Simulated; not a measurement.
**KGeF3 (model structure): convergence and level of theory in optics**

Aim: to see which settings the spectrum of KGeF3 (model structure) depends on, and what each costs. The structure is a model built here, which may or may not match a known phase. It was built so: All Pb replaced by Ge and Rb replaced by K in the Pm-3m structure of RbPbF3.

Calculated with an electronic-structure code; DFT, PBE, plane-wave PAW, default files, scalar-relativistic, independent-particle optical response without local fields.

This is a report of a sequence of runs, with most program output left out.

### 1. The starting structure

The structure is cubic, space group Pm-3m (No. 221). The conventional cell has a = 4.511 Å, b = 4.511 Å, c = 4.511 Å, α = 90.00°, β = 90.00°, γ = 90.00°. Ge has 6 F at 2.26 Å nearest. K has 12 F at 3.19 Å nearest. Nearest to F lie 2 Ge at 2.26 Å and 4 K at 3.19 Å. All Pb replaced by Ge and Rb replaced by K in the Pm-3m structure of RbPbF3. Farther neighbours and most contacts between anions are not listed.

### 2. Relaxation

Spectra hang on bond lengths, so the cell is first brought to its minimum.

This step: DFT, PBE, plane-wave PAW, default files, scalar-relativistic, relaxation.

input.yaml reads:

```yaml
crystal:
  lattice:
    - [4.51134652, 0.0, 0.0]
    - [0.0, 4.51134652, 0.0]
    - [0.0, 0.0, 4.51134652]
  atoms:
    - { symbol: Ge, position: [0.5, 0.5, 0.5] }
    - { symbol: K, position: [0.0, 0.0, 0.0] }
    - { symbol: F, position: [0.5, 0.5, 0.0] }
    - { symbol: F, position: [0.5, 0.0, 0.5] }
    - { symbol: F, position: [0.0, 0.5, 0.5] }
kpoints:
  mp_grid: { grid: [5, 5, 5] }
scf:
  occupations: { method: fermi_dirac, width: 0.05 }
hamiltonian:
  xc: pbe
  pseudopotentials: { kind: paw }
output:
  forces: true
  stress: true
relax:
  f_tol: 0.02
  max_steps: 50
  cell: {}
```

Command:

```bash
$ dft run input.yaml --threads 2 --pin off --max-ram 5120MiB --backend cpu --events-out ev --progress --plain --runs-dir out
```

The job ended after 5.2 s (2 threads of Arm Neoverse V1, shared host; peak memory 0.35 GiB; 9.3 s of CPU time).

Relaxation path:

```
step  energy less that of the first step (eV)  largest force component (eV/Å)  pressure (GPa)  volume (Å³)
   1                                   0.0000                          0.0000           -1.90        91.82
   2                                  -0.0275                          0.0000           -0.30        88.92
   3                                  -0.0293                          0.0000            0.01        88.41
  4*                                  -0.0229                          0.0000           -0.16        88.41
   5                                  -0.0237                          0.0000            0.00        88.15
  6*                                  -0.0230                          0.0000           -0.01        88.15
```

Relaxation steps marked * repeat the geometry before them on a plane-wave basis chosen anew for their cell, so energy and pressure can jump there.

Forces are held to the 48 operations that the run works with; a distortion that breaks them can't arise in this run.

```
conventional cell, symmetrised  before  after  change
                         a (Å)   4.511  4.450  -1.3 %
                         b (Å)   4.511  4.450  -1.3 %
                         c (Å)   4.511  4.450  -1.3 %
              volume (Å³/atom)   18.36  17.63  -4.0 %
```

The relaxation ends with a pressure of -0.01 GPa.

### 3. Spectrum

The spectrum is a sum over vertical transitions between filled and empty bands at the fixed density, so many empty bands are needed.

This step: DFT, PBE, plane-wave PAW, default files, scalar-relativistic, independent-particle optical response without local fields.

input.yaml reads:

```yaml
crystal:
  lattice:
    - [4.4504620161, 0.0, 0.0]
    - [0.0, 4.4504620161, 0.0]
    - [0.0, 0.0, 4.4504620161]
  atoms:
    - { symbol: Ge, position: [0.5, 0.5, 0.5] }
    - { symbol: K, position: [0.0, 0.0, 0.0] }
    - { symbol: F, position: [0.5, 0.5, 0.0] }
    - { symbol: F, position: [0.5, 0.0, 0.5] }
    - { symbol: F, position: [0.0, 0.5, 0.5] }
kpoints:
  mp_grid: { grid: [5, 5, 5] }
scf:
  occupations: { method: fixed }
hamiltonian:
  xc: pbe
  pseudopotentials: { kind: paw }
output:
  optics:
    e_range: [0, 40]
    de: 0.05
    sigma: 0.15
    nscf_kmesh: { grid: [6, 6, 6] }
    bands: auto
```

Elapsed: 36 s, on 2 threads; peak memory 0.82 GiB.

Numbers from this step:

* electronic dielectric constant ε∞, mean over x, y and z (by symmetry where fewer were run): 3.670
* absorption onset, first axis (α over 10⁴ cm⁻¹, or the direct gap if that lies higher): 1.989 eV
* main peak of Im epsilon, first axis: 3.931 eV
* centre of weight of the strongest loss peak in the window: 23.68 eV
* photocurrent from vertical transitions in a film 500 nm thick on a perfect mirror (two passes), AM1.5G, no front reflection, all carriers collected: 14.28 mA/cm²
* least direct gap on the mesh: 1.989 eV
* bands summed: 97
* spectra valid up to: 45.43 eV
* program's estimate of the k-sum error in Im epsilon: 0.09 %
* electrons in the f-sum: 24.44

The Im ε, any direction has structure finer than the step of the table below, so its rows give means over 1 eV, whole bins alone (the curve runs from 0 to 35.6 eV). Peaks (eV: height): 3.9: 3.85, 8.2: 2.53, 11.9: 1.79, 20.0: 1.91, 21.4: 3.58.

Table of Im ε, any direction by photon energy; means over each step:

photon energy (eV), Im ε, any direction and a bar:
```
        1       0.00 
        2       0.42 ####
        3       1.72 ###############
        4       3.46 ##############################
        5       2.83 #########################
        6       0.84 #######
        7       1.15 ##########
        8       2.39 #####################
        9       1.41 ############
       10       0.89 ########
       11       1.07 #########
       12       1.55 #############
       13       1.20 ##########
       14       0.90 ########
       15       0.70 ######
       16       0.59 #####
       17       0.67 ######
       18       0.86 #######
       19       0.97 ########
       20       1.47 #############
       21       2.08 ##################
       22       2.02 #################
       23       0.58 #####
       24       0.46 ####
       25       0.35 ###
       26       0.33 ###
       27       0.32 ###
       28       0.46 ####
       29       0.32 ###
       30       0.32 ###
       31       0.29 ###
       32       0.25 ##
       33       0.30 ###
       34       0.24 ##
       35       0.22 ##
```

### 4. Spin-orbit coupling

Spin-orbit coupling splits p, d and f bands, most on heavy atoms, and doubles the states to solve for.

This step: DFT, PBE, plane-wave PAW, default files, with spin-orbit coupling, independent-particle optical response without local fields.

input.yaml, the sections that differ from step 3:

```yaml
hamiltonian:
  xc: pbe
  pseudopotentials: { kind: paw_fr }
magnetization:
  noncollinear: true
  spin_orbit: true
output:
  optics:
    e_range: [0, 15]
    de: 0.05
    sigma: 0.15
    nscf_kmesh: { grid: [6, 6, 6] }
    bands: { spectra_wanted_up_to: 15 }
# crystal, kpoints, scf: as in step 3
```

Wall time 4.2 min (2 threads); peak memory 1.5 GiB.

Numbers from this step:

- electronic dielectric constant ε∞, mean over x, y and z (by symmetry where fewer were run): 3.677
- absorption onset, first axis (α over 10⁴ cm⁻¹, or the direct gap if that lies higher): 1.942 eV
- main peak of Im epsilon, first axis: 3.949 eV
- photocurrent from vertical transitions in a film 500 nm thick on a perfect mirror (two passes), AM1.5G, no front reflection, all carriers collected: 16.41 mA/cm²
- least direct gap on the mesh: 1.836 eV
- bands summed: 104
- spectra valid up to: 21.87 eV
- program's estimate of the k-sum error in Im epsilon: 0.1 %
- electrons in the f-sum: 17.24

The runs together. The Im ε by photon energy; read off at these points:

```
photon energy (eV)  base run  spin-orbit coupling
               1.0         0                    0
               2.0     0.264                0.315
               3.0      1.67                 1.68
               4.0      3.81                 3.79
               5.0      3.25                 3.24
               6.0     0.741                0.740
               7.0      1.08                 1.07
               8.0      2.44                 2.42
               8.2      2.53                 2.52
               9.0      1.29                 1.29
              10.0     0.965                0.966
              11.0      1.02                 1.02
              12.0      1.75                 1.76
              13.0      1.32                 1.32
              14.0     0.991                0.996
              15.0     0.786                0.785
              16.0     0.572                    -
              17.0     0.661                    -
              18.0     0.905                    -
              19.0     0.969                    -
              20.0      1.91                    -
              21.0      1.53                    -
              21.4      3.58                    -
              22.0      2.38                    -
              23.0     0.571                    -
              24.0     0.457                    -
              25.0     0.305                    -
              26.0     0.320                    -
              27.0     0.297                    -
              28.0     0.475                    -
              29.0     0.291                    -
              30.0     0.311                    -
              31.0     0.297                    -
              32.0     0.252                    -
              33.0     0.319                    -
              34.0     0.230                    -
              35.0     0.217                    -
```

ε∞ hardly moves (3.670 to 3.677), the least direct gap goes from 1.99 to 1.84 eV, the onset goes from 1.99 to 1.94 eV and the main peak goes from 3.93 to 3.95 eV, at 6.9 times the base run's time.

### 5. Bands for a narrow window

Transitions reach only as high as the empty bands summed, and the bands left out also lower the static response.

This step: DFT, PBE, plane-wave PAW, default files, scalar-relativistic, independent-particle optical response without local fields.

input.yaml, the sections that differ from step 4:

```yaml
hamiltonian:
  xc: pbe
  pseudopotentials: { kind: paw }
output:
  optics:
    e_range: [0, 40]
    de: 0.05
    sigma: 0.15
    nscf_kmesh: { grid: [6, 6, 6] }
    bands: { spectra_wanted_up_to: 8 }
# crystal, kpoints, scf: as in step 4
# magnetization: removed
```

Run time: 18 s. Hardware: 2 threads; peak memory 0.56 GiB.

Numbers from this step:

| Property | Result |
| --- | --- |
| electronic dielectric constant ε∞, mean over x, y and z (by symmetry where fewer were run) | 3.671 |
| absorption onset, first axis (α over 10⁴ cm⁻¹, or the direct gap if that lies higher) | 1.989 eV |
| main peak of Im epsilon, first axis | 3.930 eV |
| photocurrent from vertical transitions in a film 500 nm thick on a perfect mirror (two passes), AM1.5G, no front reflection, all carriers collected | 14.28 mA/cm² |
| least direct gap on the mesh | 1.989 eV |
| bands summed | 37 |
| spectra valid up to | 15.05 eV |
| program's estimate of the k-sum error in Im epsilon | 0.13 % |
| electrons in the f-sum | 13.74 |

The runs together. The Im ε by photon energy; read off at these points:

```
photon energy (eV)  base run  bands for a narrow window
               1.0         0                          0
               2.0     0.264                      0.264
               3.0      1.67                       1.67
               4.0      3.81                       3.81
               5.0      3.25                       3.25
               6.0     0.741                      0.741
               7.0      1.08                       1.08
               8.0      2.44                       2.44
               8.2      2.53                       2.53
               9.0      1.29                       1.29
              10.0     0.965                          -
              11.0      1.02                          -
              12.0      1.75                          -
              13.0      1.32                          -
              14.0     0.991                          -
              15.0     0.786                          -
              16.0     0.572                          -
              17.0     0.661                          -
              18.0     0.905                          -
              19.0     0.969                          -
              20.0      1.91                          -
              21.0      1.53                          -
              21.4      3.58                          -
              22.0      2.38                          -
              23.0     0.571                          -
              24.0     0.457                          -
              25.0     0.305                          -
              26.0     0.320                          -
              27.0     0.297                          -
              28.0     0.475                          -
              29.0     0.291                          -
              30.0     0.311                          -
              31.0     0.297                          -
              32.0     0.252                          -
              33.0     0.319                          -
              34.0     0.230                          -
              35.0     0.217                          -
```

ε∞ stays at 3.67, the least direct gap stays at 1.99 eV, the onset stays at 1.99 eV and the main peak stays at 3.93 eV, in 50 % of the base run's time. ε∞ holds because the program estimates the missing bands; the summed bands alone give 3.48 against 3.64.

### 6. Line width, 0.03 eV

The broadening is typed; it stands in for lifetimes and for the finite mesh, and it sets peak heights.

input.yaml: that of step 5 with these lines changed.

```diff
@@ -22,4 +22,4 @@
     de: 0.05
-    sigma: 0.15
+    sigma: 0.03
     nscf_kmesh: { grid: [6, 6, 6] }
-    bands: { spectra_wanted_up_to: 8 }
+    bands: auto
```

Elapsed: 40 s, on 2 threads; peak memory 0.82 GiB; 78 s of CPU time.

Numbers from this step:

```
electronic dielectric constant ε∞, mean over x, y and z (by symmetry where fewer were run)                                                          : 3.669
absorption onset, first axis (α over 10⁴ cm⁻¹, or the direct gap if that lies higher)                                                               : 2.009 eV
main peak of Im epsilon, first axis                                                                                                                 : 3.841 eV
centre of weight of the strongest loss peak in the window                                                                                           : 23.66 eV
photocurrent from vertical transitions in a film 500 nm thick on a perfect mirror (two passes), AM1.5G, no front reflection, all carriers collected : 14.20 mA/cm²
bands summed                                                                                                                                        : 97
spectra valid up to                                                                                                                                 : 45.79 eV
program's estimate of the k-sum error in Im epsilon                                                                                                 : 0.16 %
electrons in the f-sum                                                                                                                              : 24.44
```

[end of part 1 of 2]

[Logs are printed without paths, hosts, clocks, repeated set-up lines and the standing remarks that a program may print on its own settings, such as how far it seeks lower states.]

[Hosts, paths, dates, database ids (printed as entryN), source tags and the programs' standing remarks are cut or masked in the printed files.]
